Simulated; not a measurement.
## F_i (8-fold void) in LiF (Fm-3m), charge +1

One charge state (+1) of a self-interstitial in LiF (Fm-3m), run in a cell of 54 host atoms with 1 F put in.

Main program and level: unnamed code; plane-wave PAW DFT, PBEsol and HSE06; relaxation and single points of a defect supercell at fixed charge in a uniform background.

This is a report of a sequence of runs, with most program output left out.

### Step 1. Starting point

The cell holds 55 atoms: 27 Li and 28 F. Cell: a = 8.499 Å, b = 8.499 Å, c = 8.499 Å, α = 60.0°, β = 60.0°, γ = 60.0°. It derives from LiF (space group Fm-3m). Nearest the centre at fractional (0.083, 0.750, 0.750): F55 at 0.00 Å, Li17 at 1.73 Å, F54 at 1.73 Å, F16 at 1.73 Å, F12 at 1.73 Å, Li5 at 1.73 Å, Li13 at 1.73 Å, Li35 at 1.73 Å. The cell carries charge +1.

Structure file:

```xyz
55
Lattice="0.0000 6.0099 6.0099 6.0099 0.0000 6.0099 6.0099 6.0099 0.0000" Properties=species:S:1:pos:R:3 pbc="T T T"
Li    0.0000    0.0000    0.0000
F     2.0033    2.0033    2.0033
Li    2.0033    2.0033    0.0000
F     4.0066    4.0066    2.0033
Li    4.0066    4.0066    0.0000
F     6.0099    6.0099    2.0033
Li    2.0033    0.0000    2.0033
F     4.0066    2.0033    4.0066
Li    4.0066    2.0033    2.0033
F     6.0099    4.0066    4.0066
Li    6.0099    4.0066    2.0033
F     8.0132    6.0099    4.0066
Li    4.0066    0.0000    4.0066
F     6.0099    2.0033    6.0099
Li    6.0099    2.0033    4.0066
F     8.0132    4.0066    6.0099
Li    8.0132    4.0066    4.0066
F    10.0165    6.0099    6.0099
Li    0.0000    2.0033    2.0033
F     2.0033    4.0066    4.0066
Li    2.0033    4.0066    2.0033
F     4.0066    6.0099    4.0066
Li    4.0066    6.0099    2.0033
F     6.0099    8.0132    4.0066
Li    2.0033    2.0033    4.0066
F     4.0066    4.0066    6.0099
Li    4.0066    4.0066    4.0066
F     6.0099    6.0099    6.0099
Li    6.0099    6.0099    4.0066
F     8.0132    8.0132    6.0099
Li    4.0066    2.0033    6.0099
F     6.0099    4.0066    8.0132
Li    6.0099    4.0066    6.0099
F     8.0132    6.0099    8.0132
Li    8.0132    6.0099    6.0099
F    10.0165    8.0132    8.0132
Li    0.0000    4.0066    4.0066
F     2.0033    6.0099    6.0099
Li    2.0033    6.0099    4.0066
F     4.0066    8.0132    6.0099
Li    4.0066    8.0132    4.0066
F     6.0099   10.0165    6.0099
Li    2.0033    4.0066    6.0099
F     4.0066    6.0099    8.0132
Li    4.0066    6.0099    6.0099
F     6.0099    8.0132    8.0132
Li    6.0099    8.0132    6.0099
F     8.0132   10.0165    8.0132
Li    4.0066    4.0066    8.0132
F     6.0099    6.0099   10.0165
Li    6.0099    6.0099    8.0132
F     8.0132    8.0132   10.0165
Li    8.0132    8.0132    8.0132
F    10.0165   10.0165   10.0165
F     9.0148    5.0082    5.0082
```

The host's dielectric constants go in as inputs: 2.09 for the electrons alone, 9.46 with the ions, from a response run on this crystal (DFPT, PBEsol) at that run's own cell.

The cell's shortest repeat is 8.5 Å.

### Step 2. Relaxing the atoms, PBEsol

Random displacements of about 0.05 Å break the site symmetry at the start, so that the relaxation can reach a distorted minimum if there is one. Forces are taken at one point at (¼, ¼, ¼). The cell holds 1 electron fewer than the neutral one, with a uniform background that keeps it neutral on the whole.

A first try with fixed occupations did not converge (100 cycles in all, 11 s). This run has a Fermi–Dirac width of 0.01 eV.

qp1.relax_smeared/input.yaml reads:

```yaml
crystal:
  lattice:
    - [0.0, 2.00329385, 2.00329385]
    - [2.00329385, 0.0, 2.00329385]
    - [2.00329385, 2.00329385, 0.0]
  atoms:
    - { symbol: Li, position: [0.0, 0.0, 0.0] }
    - { symbol: F, position: [0.5, 0.5, 0.5] }
  supercell: [3, 3, 3]
  defects: [{ interstitial: { symbol: F, position: [0.083333, 0.75, 0.75] } }]
total_charge: 1
basis:
  ecutwfc: 420
  xc_grid: 2
hamiltonian:
  xc: pbesol
  pseudopotentials: { kind: paw, paw: { folder: soft_1 }, xc_functional: pbe }
kpoints:
  mp_grid: { grid: [1, 1, 1], shift: [0.25, 0.25, 0.25] }
scf:
  occupations: { method: fermi_dirac, width: 0.01 }
  max_iter: 100
output:
  forces: true
  charged_corrections:
    epsilon: 2.09
    static_epsilon: 9.46
    defect_position: [0.083333, 0.75, 0.75]
relax:
  f_tol: 0.02
  max_steps: 60
  random_displacement: { amplitude: 0.05, seed: 911 }
checkpoint:
  write: "../qp1.relax_smeared.run"
  compress: false
  write_wavefunctions: true
  write_every: 100000
```

Run with:

```console
dft run input.yaml --threads 8 --pin off --max-ram 18841MiB --backend cpu --events-out ev --progress --plain --runs-dir out
```

The job ended after 41 s (8 threads of Arm Neoverse V2, shared host; peak memory 0.83 GiB; 4.6 min of CPU time).

Step by step:

```csv
step,energy less that of the first step (eV),largest force component (eV/Å)
1,0.0000,3.5178
2,-2.6912,1.7781
3,-4.0665,1.4916
4,-4.7865,1.4197
5,-5.1984,0.8463
6,-5.4364,0.5329
7,-5.6196,0.1288
8,-5.6448,0.0987
9,-5.6464,0.0250
10,-5.6469,0.0143
11,-5.6424,0.1917
12,-5.6473,0.0151
13,-5.6480,0.0253
14,-5.6478,0.0889
15,-5.6480,0.0344
16,-5.6503,0.0079
17,-5.6503,0.0074
18,-5.6506,0.0524
19,-5.6134,0.2891
20,-5.6524,0.0075
```

Relaxation steps 11, 14, 19 were tried and not accepted.

The atoms that moved most (Å, from the sites as typed, ahead of the random displacement, the mean shift of all atoms taken out):

```csv
atom,dx,dy,dz,length
F55,-0.984,0.060,-0.060,0.987
F12,0.018,0.281,-0.281,0.398
Li35,0.023,0.265,0.290,0.393
Li17,0.015,-0.290,-0.265,0.393
F16,0.018,-0.195,0.195,0.276
Li25,0.019,0.173,0.074,0.190
Li7,0.017,-0.074,-0.173,0.189
Li21,0.019,0.059,0.149,0.161
```

The largest force component ends at 0.0075 eV/Å, within the tolerance of 0.02 eV/Å. The energy fell by 5.65 eV, counted from the randomly displaced start.

Neighbours of F55 at the end:

```csv
atom,distance (Å)
F12,1.729
F16,1.777
Li17,1.812
Li35,1.812
Li29,2.482
Li13,2.483
F28,2.487
F54,2.487
F10,2.488
F18,2.488
```

### Step 3. Relaxation, HSE06

A change of functional changes the forces, most of all where a carrier localises, so the structure is relaxed again under HSE06.

The sampling is now the zone centre alone.

qp1.hrelax/input.yaml reads:

```yaml
crystal:
  checkpoint: "../qp1.relax_smeared.run"
  host: checkpoint
total_charge: 1
basis:
  ecutwfc: 420
  xc_grid: 2
hamiltonian:
  xc: hse06
  pseudopotentials: { kind: paw, paw: { folder: soft_1 } }
kpoints:
  mp_grid: { grid: [1, 1, 1] }
scf:
  occupations: { method: fermi_dirac, width: 0.01 }
  max_iter: 100
output:
  forces: true
  charged_corrections:
    epsilon: 2.09
    static_epsilon: 9.46
    defect_position: [0.083333, 0.75, 0.75]
relax:
  f_tol: 0.03
  max_steps: 40
  escape_saddle: false
checkpoint:
  read: "../qp1.relax_smeared.run"
  write: "../qp1.hrelax.run"
  compress: false
  write_wavefunctions: true
  write_every: 100000
```

Elapsed: 60 s, on 8 threads; peak memory 0.99 GiB; 7.2 min of CPU time.

Relaxation path:

```csv
step,energy less that of the first step (eV),largest force component (eV/Å)
1,0.0000,0.5894
2,-0.0360,0.4370
3,-0.0652,0.1176
4,-0.0769,0.0195
5,-0.0769,0.0194
```

The atoms that moved most (Å):

```csv
atom,dx,dy,dz,length
F12,0.000,-0.062,0.062,0.087
F16,0.000,0.042,-0.042,0.060
Li25,-0.001,-0.007,-0.034,0.034
Li7,0.001,0.033,0.007,0.034
Li21,-0.001,-0.030,-0.015,0.033
Li3,0.001,0.015,0.030,0.033
Li29,-0.029,0.006,-0.006,0.030
Li13,0.029,0.005,-0.006,0.030
```

The largest force component ends at 0.0194 eV/Å, within the tolerance of 0.03 eV/Å. The energy fell by 0.08 eV.

Neighbours of F55 at the end:

```csv
atom,distance (Å)
F12,1.639
F16,1.720
Li17,1.829
Li35,1.830
F28,2.484
F54,2.484
F10,2.485
F18,2.485
Li29,2.510
Li13,2.510
```

### Step 4. Levels and charges at this geometry

This run also reports how far each state near the gap is spread.

qp1.hyb/input.yaml reads:

```yaml
crystal:
  checkpoint: "../qp1.hrelax.run"
  host: checkpoint
total_charge: 1
basis:
  ecutwfc: 420
  xc_grid: 2
hamiltonian:
  xc: hse06
  pseudopotentials: { kind: paw, paw: { folder: soft_1 } }
kpoints:
  mp_grid: { grid: [1, 1, 1] }
scf:
  occupations: { method: fermi_dirac, width: 0.01 }
  max_iter: 100
output:
  forces: true
  charged_corrections:
    epsilon: 2.09
    static_epsilon: 9.46
    defect_position: [0.083333, 0.75, 0.75]
  eigenvalues: true
  eigenstates: { localisation: true }
  populations: true
checkpoint:
  read: "../qp1.hrelax.run"
  write: "../qp1.hyb.run"
  compress: false
  write_wavefunctions: false
  write_every: 100000
```

The job ended after 10 s (8 threads; peak memory 0.99 GiB).

States next to the filling edge at the first k-point, on the run's own zero (eigenstates.tsv). The participation number counts the atoms that a state is spread over, of 55; bands count from 0.

```csv
spin,band,energy (eV),occupation,participation,largest share on,share
both,132,-0.471,2.00,13.9,F46,0.12
both,133,-0.452,2.00,14.6,F32,0.08
both,134,-0.449,2.00,13.2,F36,0.12
both,135,-0.406,2.00,24.8,F4,0.05
both,136,-0.404,2.00,26.5,F20,0.05
both,137,-0.390,2.00,25.3,F46,0.05
both,138,2.835,0.00,3.2,F55,0.42
both,139,11.312,0.00,54.0,Li13,0.02
both,140,12.759,0.00,42.2,F12,0.05
both,141,12.814,0.00,41.7,F2,0.04
both,142,12.867,0.00,42.9,Li53,0.05
```

Under HSE06 at the zone centre alone, the highest filled state is spread over 25 of 55 atoms, and the lowest empty one, 3.23 eV above it, is spread over 3 of 55 atoms.

Löwdin populations of the atoms near the centre, and their excess over far atoms of the same element, which can also hold differences between inequivalent host sites (the log counts sites from 0):

```csv
atom,distance from the centre (Å),electrons,excess
F55,1.00,7.049,-0.687
F54,1.77,7.741,0.005
F18,1.78,7.741,0.005
Li5,1.81,2.204,-0.002
Li13,1.83,2.203,-0.003
F16,1.90,7.382,-0.354
F12,2.00,7.293,-0.443
Li17,2.07,2.198,-0.008
```

### Step 5. Single point on the relaxed structure

The energy is taken again at one point at (¼, ¼, ¼), on the same structure.

The sampling is now one point at (¼, ¼, ¼).

qp1.hybq/input.yaml, as its differences from qp1.hyb/input.yaml of step 4:

```diff
@@ -11,3 +11,3 @@
 kpoints:
-  mp_grid: { grid: [1, 1, 1] }
+  mp_grid: { grid: [1, 1, 1], shift: [0.25, 0.25, 0.25] }
 scf:
@@ -22,7 +22,5 @@
   eigenvalues: true
-  eigenstates: { localisation: true }
-  populations: true
 checkpoint:
   read: "../qp1.hrelax.run"
-  write: "../qp1.hyb.run"
+  write: "../qp1.hybq.run"
   compress: false
```

It took 47 s on 8 threads; peak memory 1.3 GiB; 5.8 min of CPU time.

Under HSE06 at one point at (¼, ¼, ¼) the largest force component on this structure is 0.02 eV/Å. Filled and empty levels lie 3.26 eV apart.

From the caveats of place-levels on the HSE06 run of this state at one point at (¼, ¼, ¼), each cut to its opening words:

- charge +1: how wide its charge is, is not read beside other atoms or cores, and a band state would take no correction
- charge +1: its displacements don't fall off away from the defect: farther atoms stand 0.02 Å off the host's places

### Step 6. What came out

| Quantity | Value |
| --- | --- |
| charge | +1 |
| total moment | none, the run has no spin polarisation |
| energy gained in the first finished relaxation of this state as set up | 5.65 eV, from the start as set up |
| largest displacement from the places given at the start (HSE06) | 1.01 Å, counted against the far atoms |
| neighbours of F55 (HSE06) | F 1.64, F 1.72, Li 1.83, Li 1.83, F 2.48, F 2.48, F 2.48, F 2.48, Li 2.51, Li 2.51 Å |
| correction by place-levels, image charge and alignment (HSE06) | 0.53 eV |
| highest filled state at the first k-point | spread over 25 of 55 atoms |
| lowest empty state at the first k-point | 3.23 eV above it, spread over 3 of 55 atoms |

**Reading.** At charge +1 the cell relaxes by 5.65 eV from its start (a figure that depends in part on that start) in its first finished relaxation; after the last one (HSE06) atoms stand up to 1.01 Å from the places given at the start; at the first k-point the highest filled state is spread over 25 of 55 atoms and the lowest empty one lies 3.23 eV above it. place-levels (HSE06) holds charge +1 at 0 μB, and puts (+1/0) at 1.45 eV above the valence top, with a gap of 11.55 eV. The energy fell by 5.652 eV from the randomly displaced start; against the sites as typed, F55 ends farthest off, by 0.99 Å, once the mean shift is taken out. F55 ends 1.00 Å from where it was put, so the defect's name tells the start alone. Under HSE06, first to last step the energy falls by 0.077 eV; the largest move, 0.09 Å, is that of F12. Fixed occupations did not converge here, and a width of 0.01 eV did. What this leaves open: one k-point off the zone centre stands for the whole zone; the images are only 8.5 Å apart.

[Logs are printed without paths, hosts, clocks, repeated set-up lines and the standing remarks that a program may print on its own settings, such as how far it seeks lower states.]

[Hosts, paths, dates, database ids (printed as entryN), source tags and the programs' standing remarks are cut or masked in the printed files.]

[A defect's name tells the site on which it was built; relaxed atoms can leave that site.]

[For some hosts the program warned that the k-mesh of the response run may be too coarse for force constants and the static dielectric constant; such warnings are not shown here.]
